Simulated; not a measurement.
An input for the program (SbSI (Pna2_1)):

```yaml
crystal:
  lattice:
    - [9.150549, 0.0, 0.0]
    - [0.0, 10.702902, 0.0]
    - [0.0, 0.0, 4.14322]
  atoms:
    - { symbol: Sb, position: [0.604376, 0.377816, 0.281016] }
    - { symbol: Sb, position: [0.395624, 0.622184, 0.781016] }
    - { symbol: Sb, position: [0.895624, 0.877816, 0.781016] }
    - { symbol: Sb, position: [0.104376, 0.122184, 0.281016] }
    - { symbol: S, position: [0.350023, 0.459803, 0.267326] }
    - { symbol: S, position: [0.649977, 0.540197, 0.767326] }
    - { symbol: S, position: [0.149977, 0.959803, 0.767326] }
    - { symbol: S, position: [0.850023, 0.040197, 0.267326] }
    - { symbol: I, position: [0.009848, 0.68223, 0.260958] }
    - { symbol: I, position: [0.990152, 0.31777, 0.760958] }
    - { symbol: I, position: [0.490152, 0.18223, 0.760958] }
    - { symbol: I, position: [0.509848, 0.81777, 0.260958] }
kpoints:
  mp_grid: { grid: [2, 2, 4] }
  band_path:
    path:
      - [0.0, 0.0, 0.0]
      - [0.5, 0.0, 0.0]
      - [0.5, 0.5, 0.0]
      - [0.0, 0.5, 0.0]
      - [0.0, 0.0, 0.5]
      - [0.5, 0.0, 0.5]
      - [0.5, 0.5, 0.5]
      - [0.0, 0.5, 0.5]
      - [0.5, 0.0, 0.15]
    npoints: 1
hamiltonian:
  xc: hse06
scf:
  occupations: { method: fixed }
  n_extra_bands: 16
magnetization:
  noncollinear: true
  spin_orbit: true
output:
  eigenvalues: true
```

```sh
dft run input.yaml --threads 24 --pin off --max-ram 82944MiB --backend cuda --events-out ev --progress --plain --runs-dir out --devices 1 --max-vram 78GiB
```

**Question.** Estimate wall time and host memory on 1 × NVIDIA GB200 (shared by 2 runs) with 24 threads of Arm Neoverse V2, shared host.

It took 58 s; on shared hardware allow 29 s to 1.9 min. Peak host memory was 5.9 GiB. The sizes that set the cost: 7949 plane waves a state, 12 irreducible k points and 20 SCF cycles.

Exact exchange couples every pair of k points and filled bands, so it costs far more than a semilocal run.

[Paths, hosts, dates, memory and timing lines, banners, echoed tables and standing remarks are left out of the program output.]

[Logs are printed without paths, hosts, clocks, repeated set-up lines and the standing remarks that a program may print on its own settings, such as how far it seeks lower states.]

[Runs of the session that timed out or met a known fault of the program may be left out.]

[Cells called generated may have been cut or substituted from an entry of the Crystallography Open Database or the Materials Project.]

[Hosts, paths, dates, database ids (printed as entryN), source tags and the programs' standing remarks are cut or masked in the printed files.]
